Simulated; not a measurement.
# V_Sr-V_O (−1) in a 54-atom cell of SrO (Fm-3m)

How does the lattice of SrO (Fm-3m) respond to V_Sr-V_O at charge −1, and which states lie at the filling edge? The model is a cell of 54 host atoms with 1 Sr and 1 O taken out.

Calculated with an electronic-structure code; plane-wave PAW DFT, r2SCAN; relaxation and single points of a defect supercell at fixed charge in a uniform background.

## Step 1: The starting structure

The cell holds 52 atoms: 26 Sr and 26 O. Cell: a = 10.947 Å, b = 10.947 Å, c = 10.947 Å, α = 60.0°, β = 60.0°, γ = 60.0°. It derives from SrO (space group Fm-3m). Nearest the centre at fractional (0.417, 0.583, 0.583): O29 at 2.88 Å, O33 at 2.88 Å, Sr11 at 2.88 Å, Sr15 at 2.88 Å, O50 at 2.88 Å, O46 at 2.88 Å, Sr32 at 2.88 Å, Sr28 at 2.88 Å. The cell carries charge −1.

Structure file:

```xyz
52
Lattice="0.0000 7.7404 7.7404 7.7404 0.0000 7.7404 7.7404 7.7404 0.0000" Properties=species:S:1:pos:R:3 pbc="T T T"
Sr    2.5801    2.5801    2.5801
O     0.0000    0.0000    0.0000
Sr    5.1603    5.1603    2.5801
O     2.5801    2.5801    0.0000
Sr    7.7404    7.7404    2.5801
O     5.1603    5.1603    0.0000
Sr    5.1603    2.5801    5.1603
O     2.5801    0.0000    2.5801
Sr    7.7404    5.1603    5.1603
O     5.1603    2.5801    2.5801
Sr   10.3205    7.7404    5.1603
O     7.7404    5.1603    2.5801
Sr    7.7404    2.5801    7.7404
O     5.1603    0.0000    5.1603
Sr   10.3205    5.1603    7.7404
O     7.7404    2.5801    5.1603
Sr   12.9007    7.7404    7.7404
O    10.3205    5.1603    5.1603
Sr    2.5801    5.1603    5.1603
O     0.0000    2.5801    2.5801
Sr    5.1603    7.7404    5.1603
O     2.5801    5.1603    2.5801
Sr    7.7404   10.3205    5.1603
O     5.1603    7.7404    2.5801
Sr    5.1603    5.1603    7.7404
O     2.5801    2.5801    5.1603
O     5.1603    5.1603    5.1603
Sr   10.3205   10.3205    7.7404
O     7.7404    7.7404    5.1603
Sr    7.7404    5.1603   10.3205
O     5.1603    2.5801    7.7404
Sr   10.3205    7.7404   10.3205
O     7.7404    5.1603    7.7404
Sr   12.9007   10.3205   10.3205
Sr    2.5801    7.7404    7.7404
O     0.0000    5.1603    5.1603
Sr    5.1603   10.3205    7.7404
O     2.5801    7.7404    5.1603
Sr    7.7404   12.9007    7.7404
O     5.1603   10.3205    5.1603
Sr    5.1603    7.7404   10.3205
O     2.5801    5.1603    7.7404
Sr    7.7404   10.3205   10.3205
O     5.1603    7.7404    7.7404
Sr   10.3205   12.9007   10.3205
O     7.7404   10.3205    7.7404
Sr    7.7404    7.7404   12.9007
O     5.1603    5.1603   10.3205
Sr   10.3205   10.3205   12.9007
O     7.7404    7.7404   10.3205
Sr   12.9007   12.9007   12.9007
O    10.3205   10.3205   10.3205
```

The host's dielectric constants go in as inputs: 3.86 for the electrons alone, 21.43 with the ions, computed on the host (DFPT, PBEsol, on the r2SCAN cell), and a cell off the functional's own equilibrium shifts the ionic part.

The cell's shortest repeat is 10.9 Å.

The total moment is held at 1 μB.

## Step 2: Relaxation, r2SCAN

Random displacements of about 0.05 Å break the site symmetry at the start, so that the relaxation can reach a distorted minimum if there is one. Forces are taken at one point at (¼, ¼, ¼). The cell holds 1 electron more than the neutral one, with a uniform background that keeps it neutral on the whole. The electron count is odd, so at least one spin is unpaired; this run locks the moment at 1 μB.

The input, qm1_M1.relax/input.yaml:

```yaml
crystal:
  lattice:
    - [0.0, 2.58013597, 2.58013597]
    - [2.58013597, 0.0, 2.58013597]
    - [2.58013597, 2.58013597, 0.0]
  atoms:
    - { symbol: Sr, position: [0.5, 0.5, 0.5] }
    - { symbol: O, position: [0.0, 0.0, 0.0] }
  supercell: [3, 3, 3]
  defects: [{ vacancy: 26 }, { vacancy: 35 }]
total_charge: -1
basis:
  ecutwfc: 500
  xc_grid: 2
hamiltonian:
  xc: r2scan
  pseudopotentials: { kind: paw, paw: { folder: soft_1 } }
kpoints:
  mp_grid: { grid: [1, 1, 1], shift: [0.25, 0.25, 0.25] }
magnetization:
  spin_polarized: true
  initial_magnetization: 1
  spin_locking: { lock_magnetization: hard }
scf:
  occupations: { method: fixed }
  max_iter: 80
output:
  forces: true
  charged_corrections:
    epsilon: 3.86
    static_epsilon: 21.43
    defect_position: [0.416667, 0.583333, 0.583333]
relax:
  f_tol: 0.02
  max_steps: 80
  random_displacement: { amplitude: 0.05, seed: 7595 }
checkpoint:
  write: "../qm1_M1.relax.run"
  compress: false
  write_wavefunctions: true
  write_every: 100000
```

Launch:

```
> dft run input.yaml --threads 4 --pin off --max-ram 15073MiB --backend cpu --events-out ev --progress --plain --runs-dir out
```

Numbers of over 12 decimals in the logs are rounded to 6 here.

Output:

```text
[... repeated set-up lines and file paths are left out, and long positions are rounded to six places ...]
Warning: This run holds its total moment fixed (magnetization.spin_locking.lock_magnetization: hard) and mixes its density by anderson or broyden (scf.mixing.algorithm, typed or taken by auto). [...]
Engine: dft, aarch64-unknown-linux-gnu
Pseudopotentials: kind: paw
Pseudopotential: Sr, paw, valence charge 10, recommended cutoff 500 eV (meta_gga), soft_1/Sr.paw
Pseudopotential: O, paw, valence charge 6, recommended cutoff 500 eV (meta_gga), soft_1/O.paw
Functional definition: r2SCAN
  parameter k0 = 0.174
  parameter k1 = 0.065
  parameter a1 = 4.9479
  exchange = r2scan_x(k0 = k0, k1 = k1, a1 = a1)
  correlation = r2scan_c
Crystal: 52 atoms, lattice volume = 927.516 Å³
Basis set: ecut = 500 eV, 23505 PW (Γ), exchange–correlation on 160×160×160 points (8 copies of the dense FFT grid, shifted against one another)
Bands: 261, of which v1, the nominal top of the filled ones, is band 209 counted from 1 (208 counted from 0)
Symmetry: 1 space group operations
k-points: 1
Non-local potential: Sr, projectors of the file, l = 0: 3, l = 1: 2, l = 2: 2
Non-local potential: O, projectors of the file, l = 0: 2, l = 1: 2, l = 2: 1
PAW form: soft (Blöchl's): semilocal exchange-correlation on the pseudo side does not see the compensation charge
PAW frozen core: Sr, regenerated for the run's functional (the file was generated under x = pbe(κ = 0.804, μ = 0.219515), c = pbe(β = 0.066725))
PAW frozen core: O, regenerated for the run's functional (the file was generated under x = pbe(κ = 0.804, μ = 0.219515), c = pbe(β = 0.066725))
PAW one-centre angular grid: Sr, 302 points (default); XC on 160 Gauss nodes
PAW one-centre angular grid: O, 302 points (default); XC on 160 Gauss nodes
Initial density: superposition of atomic densities (chi_scale 0.1, normalization cell, long waves kept (reshape's long-wave potential 0.32 eV rms))
Starting moments: Σ|m| = 1 μB on 52 of 52 sites
Initial wavefunctions: pseudopotential atomic-orbital guess
Functional: x = r2scan, c = r2scan; τ floored in thin density (d = 2e-4 eV/Å³)
SCF iter   1: F=—  HF=-107290.390301 eV  |F-HF|=—  |Δ(HF+E_count)|=         —  Δρ=4.33e-2 (↑4.00e-2 ↓4.33e-2)  dr2=5.86e1  dr2_τ=5.30e-1  dr2_m=3.42e-1  M=1.000 μB ∫|m|=1.090 μB  β_m=1.20  ethr=3.10e-3  ⟨swp⟩=16.0  Hψ=3662  notcnv=0  defer=98
preconditioner: auto → Resta (q_TF=auto, 2.388 Å⁻¹)  ε∞=3.2  [insulator: Δε(μ)=0.280 eV  Ē_g=15.839 eV  n_scr=180 (ndim 8)  ℏωp=23.3 eV  f_vac=0.003  ε∞_Penn≈3.2]
spin=Collinear: Resta preconditioning applied to the charge; magnetization (m = ρ↑ − ρ↓) channel mixes plain (no charge-response kernel on spin).
SCF iter   2: F=—  HF=-107286.077498 eV  |F-HF|=—  |Δ(HF+E_count)|=    4.31e0  Δρ=1.86e-2 (↑1.55e-2 ↓1.86e-2)  dr2=9.92e0  dr2_τ=2.90e-1  dr2_m=3.81e-1  M=1.000 μB ∫|m|=1.235 μB  β_m=1.20  ethr=3.10e-3  ⟨swp⟩=5.5  Hψ=1063  notcnv=0  defer=97  κ⁻¹=1.0e0(r=1)
SCF iter   3: F=—  HF=-107287.021104 eV  |F-HF|=—  |Δ(HF+E_count)|=   9.44e-1  Δρ=1.09e-2 (↑1.09e-2 ↓1.07e-2)  dr2=5.12e0  dr2_τ=4.33e-2  dr2_m=2.27e-3  M=1.000 μB ∫|m|=1.156 μB  β_m=1.20  ethr=2.38e-3  ⟨swp⟩=5.5  Hψ=755  notcnv=0  defer=98  κ⁻¹=4.0e-2(r=2)
SCF iter   4: F=—  HF=-107288.061945 eV  |F-HF|=—  |Δ(HF+E_count)|=    1.04e0  Δρ=6.16e-3 (↑6.16e-3 ↓6.10e-3)  dr2=1.69e0  dr2_τ=1.73e-2  dr2_m=4.57e-3  M=1.000 μB ∫|m|=1.102 μB  β_m=1.20  ethr=1.23e-3  ⟨swp⟩=3.0  Hψ=516  notcnv=0  defer=98  κ⁻¹=9.9e-3(r=3)
SCF iter   5: F=—  HF=-107288.480282 eV  |F-HF|=—  |Δ(HF+E_count)|=   4.18e-1  Δρ=2.18e-3 (↑2.12e-3 ↓2.18e-3)  dr2=1.41e-1  dr2_τ=2.94e-3  dr2_m=2.86e-3  M=1.000 μB ∫|m|=1.061 μB  β_m=1.20  ethr=4.06e-4  ⟨swp⟩=4.5  Hψ=871  notcnv=0  defer=101  κ⁻¹=2.6e-3(r=4)
SCF iter   6: F=—  HF=-107288.513189 eV  |F-HF|=—  |Δ(HF+E_count)|=   3.29e-2  Δρ=1.32e-3 (↑1.32e-3 ↓1.32e-3)  dr2=4.48e-2  dr2_τ=7.69e-4  dr2_m=1.41e-4  M=1.000 μB ∫|m|=1.045 μB  β_m=1.20  ethr=3.38e-5  ⟨swp⟩=5.0  Hψ=820  notcnv=0  defer=101  κ⁻¹=2.7e-4(r=5)
SCF iter   7: F=—  HF=-107288.535311 eV  |F-HF|=—  |Δ(HF+E_count)|=   2.21e-2  Δρ=5.10e-4 (↑5.02e-4 ↓5.10e-4)  dr2=7.04e-3  dr2_τ=1.25e-4  dr2_m=7.21e-5  M=1.000 μB ∫|m|=1.042 μB  β_m=1.20  ethr=1.07e-5  ⟨swp⟩=6.0  Hψ=829  notcnv=0  defer=101  κ⁻¹=1.0e-4(r=6)
SCF iter   8: F=—  HF=-107288.541258 eV  |F-HF|=—  |Δ(HF+E_count)|=   5.95e-3  Δρ=1.73e-4 (↑1.66e-4 ↓1.73e-4)  dr2=8.55e-4  dr2_τ=1.46e-5  dr2_m=6.33e-6  M=1.000 μB ∫|m|=1.041 μB  β_m=1.20  ethr=1.69e-6  ⟨swp⟩=4.0  Hψ=1182  notcnv=0  defer=101  κ⁻¹=4.9e-6(r=7)
SCF iter   9: F=—  HF=-107288.541499 eV  |F-HF|=—  |Δ(HF+E_count)|=   2.41e-4  Δρ=1.06e-4 (↑1.06e-4 ↓1.06e-4)  dr2=3.29e-4  dr2_τ=5.47e-6  dr2_m=1.22e-6  M=1.000 μB ∫|m|=1.041 μB  β_m=1.20  ethr=2.05e-7  ⟨swp⟩=2.5  Hψ=749  notcnv=0  defer=101  κ⁻¹=2.0e-6(r=8)
SCF iter  10: F=—  HF=-107288.541683 eV  |F-HF|=—  |Δ(HF+E_count)|=   1.84e-4  Δρ=3.53e-5 (↑3.12e-5 ↓3.53e-5)  dr2=5.01e-5  dr2_τ=5.93e-7  dr2_m=1.08e-6  M=1.000 μB ∫|m|=1.041 μB  β_m=1.20  ethr=7.90e-8  ⟨swp⟩=3.0  Hψ=755  notcnv=0  defer=101  κ⁻¹=1.0e-5(r=8)
SCF iter  11: F=—  HF=-107288.541703 eV  |F-HF|=—  |Δ(HF+E_count)|=   2.00e-5  Δρ=1.86e-5 (↑1.81e-5 ↓1.86e-5)  dr2=1.62e-5  dr2_τ=1.56e-7  dr2_m=4.02e-8  M=1.000 μB ∫|m|=1.041 μB  β_m=1.20  ethr=1.20e-8  ⟨swp⟩=2.5  Hψ=749  notcnv=0  defer=101  κ⁻¹=2.1e-6(r=8)
SCF iter  12: F=-107288.541711 eV  HF=-107288.541708 eV  |F-HF|=2.87e-6  |Δ(HF+E_count)|=   5.14e-6  Δρ=1.18e-5 (↑1.18e-5 ↓1.15e-5)  dr2=5.32e-6  dr2_τ=5.94e-8  dr2_m=3.54e-8  M=1.000 μB ∫|m|=1.041 μB  ethr=2.40e-9  ⟨swp⟩=5.0  Hψ=1398  notcnv=0
SCF 1 converged in 12 iterations: F = -107288.541711 eV  dr2 = 5.32e-6
  greatest PAW one-centre occupation: 0.990 electrons in one spin orbital (limit 2), on the Sr atom at site 16 (counted from 0), in its partial waves of l = 0
relax step   1: F+E_penalty+E_count = -107288.54171067 eV  Δ(F+E_penalty+E_count) = +0.000e0 eV  max|allowed force component| = 1.885e0 eV/Å  Δτ_max = 0.0000 Å  (12 SCF iters, dr2 threshold 1.00e-5 eV, accepted)
[... the SCF cycles and remarks between the steps are left out from here to the last step ...]
relax step   2: F+E_penalty+E_count = -107290.69048536 eV  Δ(F+E_penalty+E_count) = -2.149e0 eV  max|allowed force component| = 8.300e-1 eV/Å  Δτ_max = 0.1950 Å  (8 SCF iters, dr2 threshold 1.00e-4 eV, accepted)
relax step   3: F+E_penalty+E_count = -107291.06928055 eV  Δ(F+E_penalty+E_count) = -3.788e-1 eV  max|allowed force component| = 7.936e-2 eV/Å  Δτ_max = 0.0967 Å  (7 SCF iters, dr2 threshold 4.31e-5 eV, accepted)
[...]
SCF iter   4: F=—  HF=-107291.070162 eV  |F-HF|=—  |Δ(HF+E_count)|=   8.68e-6  Δρ=2.28e-5 (↑2.28e-5 ↓2.28e-5)  dr2=1.79e-5  dr2_τ=3.20e-7  dr2_m=3.66e-9  M=1.000 μB ∫|m|=1.035 μB  β_m=1.20  ethr=5.15e-8  ⟨swp⟩=3.0  Hψ=771  notcnv=0  defer=99  κ⁻¹=6.0e-4(r=3)
SCF iter   5: F=—  HF=-107291.071871 eV  |F-HF|=—  |Δ(HF+E_count)|=   1.71e-3  Δρ=1.45e-5 (↑1.45e-5 ↓1.45e-5)  dr2=7.33e-6  dr2_τ=8.63e-8  dr2_m=6.17e-10  M=1.000 μB ∫|m|=1.035 μB  β_m=1.20  ethr=4.28e-9  ⟨swp⟩=2.0  Hψ=456  notcnv=0  defer=93  κ⁻¹=3.0e-4(r=4)
SCF iter   6: F=—  HF=-107291.071872 eV  |F-HF|=—  |Δ(HF+E_count)|=   7.86e-7  Δρ=5.09e-6 (↑5.04e-6 ↓5.09e-6)  dr2=6.98e-7  dr2_τ=1.86e-8  dr2_m=1.28e-9  M=1.000 μB ∫|m|=1.035 μB  β_m=1.20  ethr=1.76e-9  ⟨swp⟩=2.0  Hψ=735  notcnv=0  defer=93  κ⁻¹=4.3e-5(r=5)
SCF iter   7: F=—  HF=-107291.071872 eV  |F-HF|=—  |Δ(HF+E_count)|=   2.13e-7  Δρ=2.64e-6 (↑2.62e-6 ↓2.64e-6)  dr2=1.57e-7  dr2_τ=3.70e-9  dr2_m=2.85e-10  M=1.000 μB ∫|m|=1.035 μB  β_m=1.20  ethr=1.67e-10  ⟨swp⟩=2.0  Hψ=742  notcnv=0  defer=93  κ⁻¹=5.2e-6(r=6)
SCF iter   8: F=—  HF=-107291.071873 eV  |F-HF|=—  |Δ(HF+E_count)|=   7.96e-8  Δρ=1.07e-6 (↑1.07e-6 ↓1.03e-6)  dr2=2.93e-8  dr2_τ=6.75e-10  dr2_m=5.04e-10  M=1.000 μB ∫|m|=1.035 μB  β_m=1.20  ethr=2.40e-11  ⟨swp⟩=4.5  Hψ=1647  notcnv=0  κ⁻¹=1.8e-6(r=7)
SCF iter   9: F=-107291.071873 eV  HF=-107291.071873 eV  |F-HF|=2.79e-9  |Δ(HF+E_count)|=   1.89e-9  Δρ=4.34e-7 (↑4.04e-7 ↓4.34e-7)  dr2=6.20e-9  dr2_τ=7.55e-11  dr2_m=1.05e-10  M=1.000 μB ∫|m|=1.035 μB  ethr=7.02e-12  ⟨swp⟩=3.5  Hψ=1311  notcnv=0
SCF 4 converged in 9 iterations: F = -107291.071873 eV  dr2 = 6.20e-9
relax step   4: F+E_penalty+E_count = -107291.07187255 eV  Δ(F+E_penalty+E_count) = -2.592e-3 eV  max|allowed force component| = 5.252e-3 eV/Å  Δτ_max = 0.0100 Å  (9 SCF iters, accepted)
NSCF: frozen V_eff on 1 k-points
the band table was solved once a step of the walk had ended and its energy, with any forces and stress, was formed, with the checks that follow a solve (2797 applications of the Hamiltonian). They found nothing against the state; [...]
iter 1 solved again at ethr=1.53e-12 eV; its pass at ethr=3.10e-3 eV (dr2=6.39e-9 eV) is discarded
SCF iter   1: F=—  HF=-107291.071873 eV  |F-HF|=—  |Δ(HF+E_count)|=         —  Δρ=4.35e-7 (↑4.05e-7 ↓4.35e-7)  dr2=6.24e-9  dr2_τ=7.54e-11  dr2_m=1.04e-10  M=1.000 μB ∫|m|=1.035 μB  β_m=1.20  ethr=1.53e-12  ⟨swp⟩=2.0  Hψ=1865  notcnv=0
SCF iter   2: F=-107291.071873 eV  HF=-107291.071873 eV  |F-HF|=1.15e-9  |Δ(HF+E_count)|=   3.03e-9  Δρ=3.06e-7 (↑3.06e-7 ↓2.95e-7)  dr2=4.01e-9  dr2_τ=3.86e-11  dr2_m=8.99e-12  M=1.000 μB ∫|m|=1.035 μB  ethr=1.50e-12  ⟨swp⟩=3.0  Hψ=948  notcnv=0
SCF 5 converged in 2 iterations: F = -107291.071873 eV  dr2 = 4.01e-9
NSCF: frozen V_eff on 1 k-points
the band table was solved once a step of the walk had ended and its energy, with any forces and stress, was formed, with the checks that follow a solve (1868 applications of the Hamiltonian). They found nothing against the state; [...]
SCF converged after 2 iterations
Stability not checked: this state was not tested for a lower state beside it, because the mixer in use, unlike msr1, does not test its closes by its own steps (another_mixer; see scf.mixing.algorithm and scf.lower_state_search)
Magnetization: 1.0000 μB (209.0000 up, 208.0000 down)
Absolute magnetization: 1.0340 μB (∫|ρ↑−ρ↓|, with the PAW one-centre terms)
Spin contamination: 0.0010 ħ² per cell (⟨S²⟩ above its minimum at these occupations)
Per-site moments (μB) at R_I (Å): [(0.000310636, 1.059391), (0.00645573, 1.012935), (-4.60595325391432e-5, 1.062454), [... 49 left out ...]
Free energy (F): -107291.071873 eV
Harris-Foulkes:  -107291.071873 eV  (|F-HF|=1.15e-9)
Internal energy: -107291.071873 eV  (E = F + TS)
E sigma→0 (E₀):  -107291.071873 eV
Fermi energy:    9.157250 (↑ 9.157250, ↓ 7.213636) eV
--- Per-component energies (eV) ---
  E_band       = -2044.862414
  E_kinetic    = 10558.861720
  E_local      = -24889.796385  (includes V_loc(G=0)·N_el)
  E_nonlocal   = 7394.140521
  E_hartree    = 6976.214651
  E_xc         = -6197.408489
  E_vxc        = -7182.419865  (∫ρ·V_xc dr)
  E_paw        = -74784.784388  (= ΣΔE_a)
  E_vpaw       = -2290.548252  (= ΣTr[D̂ρ^β])
  E_aug_tail   = 0.007022  (compensation charges beyond the density's cutoff)
  E_vtau       = 412.462062  (kinetic-family band-sum trace: ∫τ·v_τ [+ j·A + Jᵃ·Aᵃ] dr)
  E_ewald      = -26343.679115
  E_core_change = -4.627410  (= ΣΔE_core)
  E_smearing   = -0.000000  (= −TS)
  E_closure    = -0.000000  (closes the sum)
  E_deformation_potential = -17.893349  (in the stress; not in F)
  Σ components = -107291.071873   (vs F -107291.071873, Δ=0.00e0)
--- Forces (eV/Å), atoms counted from 1 ---
  atom   1  Sr     0.00106295    -0.00044701     0.00029140
  atom   2  O     -0.00294641    -0.00101774    -0.00056822
  [... 6 atoms left out ...]
  atom   9  Sr     0.00299118     0.00159408     0.00155295
  [... 1 atom left out ...]
  atom  11  Sr    -0.00206409    -0.00025857     0.00532985
  [... 3 atoms left out ...]
  atom  15  Sr    -0.00095297     0.00409012     0.00024696
  [... 2 atoms left out ...]
  atom  18  O     -0.00190208    -0.00182399    -0.00176357
  [... 9 atoms left out ...]
  atom  28  Sr    -0.00106525    -0.00409810     0.00064361
  atom  29  O     -0.00177514    -0.00131229    -0.00102720
  [... 2 atoms left out ...]
  atom  32  Sr    -0.00044064    -0.00008285    -0.00387752
  atom  33  O     -0.00146307    -0.00155195    -0.00083366
  [... 12 atoms left out ...]
  atom  46  O     -0.00141109     0.00250352    -0.00037473
  [... 3 atoms left out ...]
  atom  50  O     -0.00138389    -0.00038079     0.00224028
  [... 2 atoms left out ...]
  max |Σ_I F_I| component: 1.08e-2 eV/Å
--- Charged-cell corrections in eV (Makov–Payne, q = -1.000 e, ε = 21.430) ---
  F (periodic)     = -107291.071873  (uncorrected; the corrections below are reported, never added to it)
  E_corr1          = +0.099502  (monopole, q²α_M/2εL)
  F Makov-Payne    = -107290.972370  (F + E_corr1; no measured alignment; for a localised charge, not one spread in a band: unchecked)
  no potential alignment in this run, which stands beside a crystal: run the host's input off dft write-host-input, and read the two finished runs by dft place-levels (neither reads a slab, a wire or a sheet, whose cell leaves a vacuum)
--- Band table (eV) ---
  k-point 0 ↑: bands = ["-26.5022", "-26.4778", "-26.4742", "-26.4580", [... 253 left out ...] "15.0008", "15.0571", "15.0976", "15.1450"]
  k-point 0 ↓: bands = ["-26.4775", "-26.4533", "-26.4488", "-26.4327", [... 253 left out ...] "15.0043", "15.0629", "15.1033", "15.1559"]
--- Relaxed structure (4 steps of the walk, 4 accepted, 0 SCFs on fresh bases) ---
  F+E_penalty+E_count = -107291.07187255 eV   max|allowed force component| = 5.252e-3 eV/Å
  atoms:
    - { symbol: Sr, position: [0.166941, 0.165624, 0.166908] }
    - { symbol: O, position: [0.003260, -0.003677, -0.002484] }
    [... 6 atoms left out ...]
    - { symbol: Sr, position: [0.173989, 0.499656, 0.500881] }
    [... 1 atom left out ...]
    - { symbol: Sr, position: [0.163771, 0.489626, 0.837104] }
    [... 3 atoms left out ...]
    - { symbol: Sr, position: [0.163835, 0.835802, 0.490868] }
    [... 2 atoms left out ...]
    - { symbol: O, position: [0.001341, 0.666395, 0.667651] }
    [... 9 atoms left out ...]
    - { symbol: Sr, position: [0.510150, 0.489741, 0.837301] }
    - { symbol: O, position: [0.318059, 0.319757, 0.682808] }
    [... 2 atoms left out ...]
    - { symbol: Sr, position: [0.510150, 0.836050, 0.490978] }
    - { symbol: O, position: [0.318077, 0.681569, 0.320958] }
    [... 12 atoms left out ...]
    - { symbol: O, position: [0.680040, 0.319770, 0.682665] }
    [... 3 atoms left out ...]
    - { symbol: O, position: [0.680051, 0.681465, 0.320968] }
    [... 2 atoms left out ...]
```

Elapsed: 2.9 min, on 4 threads of Arm Neoverse V2, shared host; peak memory 3.7 GiB.

The steps of the relaxation:

```
step  energy less that of the first step (eV)  largest force component (eV/Å)
   1                                   0.0000                          1.8851
   2                                  -2.1488                          0.8300
   3                                  -2.5276                          0.0794
   4                                  -2.5302                          0.0053
```

The atoms that moved most (Å, from the sites as typed, ahead of the random displacement, the mean shift of all atoms taken out):

```
atom      dx      dy      dz  length
 O33   0.022  -0.222  -0.001   0.223
 O29   0.023  -0.001  -0.221   0.223
 O50   0.022   0.000   0.220   0.221
 O46   0.022   0.220   0.000   0.221
 O44  -0.216  -0.001  -0.001   0.216
Sr21   0.088   0.000   0.076   0.116
Sr25   0.087   0.076   0.000   0.116
Sr41   0.086   0.000  -0.075   0.114
```

The largest force component ends at 0.0053 eV/Å, within the tolerance of 0.02 eV/Å. The energy fell by 2.53 eV, counted from the randomly displaced start.

Neighbours of the ideal centre at the end:

```
atom  distance (Å)
Sr15         2.946
Sr32         2.953
Sr11         2.955
Sr28         2.962
 O33         3.069
 O50         3.074
 O29         3.078
 O46         3.082
```

(Continued in part 2 of 2.)

[Logs are printed without paths, hosts, clocks, repeated set-up lines and the standing remarks that a program may print on its own settings, such as how far it seeks lower states.]

[Hosts, paths, dates, database ids (printed as entryN), source tags and the programs' standing remarks are cut or masked in the printed files.]

[A defect's name tells the site on which it was built; relaxed atoms can leave that site.]

[For some hosts the program warned that the k-mesh of the response run may be too coarse for force constants and the static dielectric constant; such warnings are not shown here.]
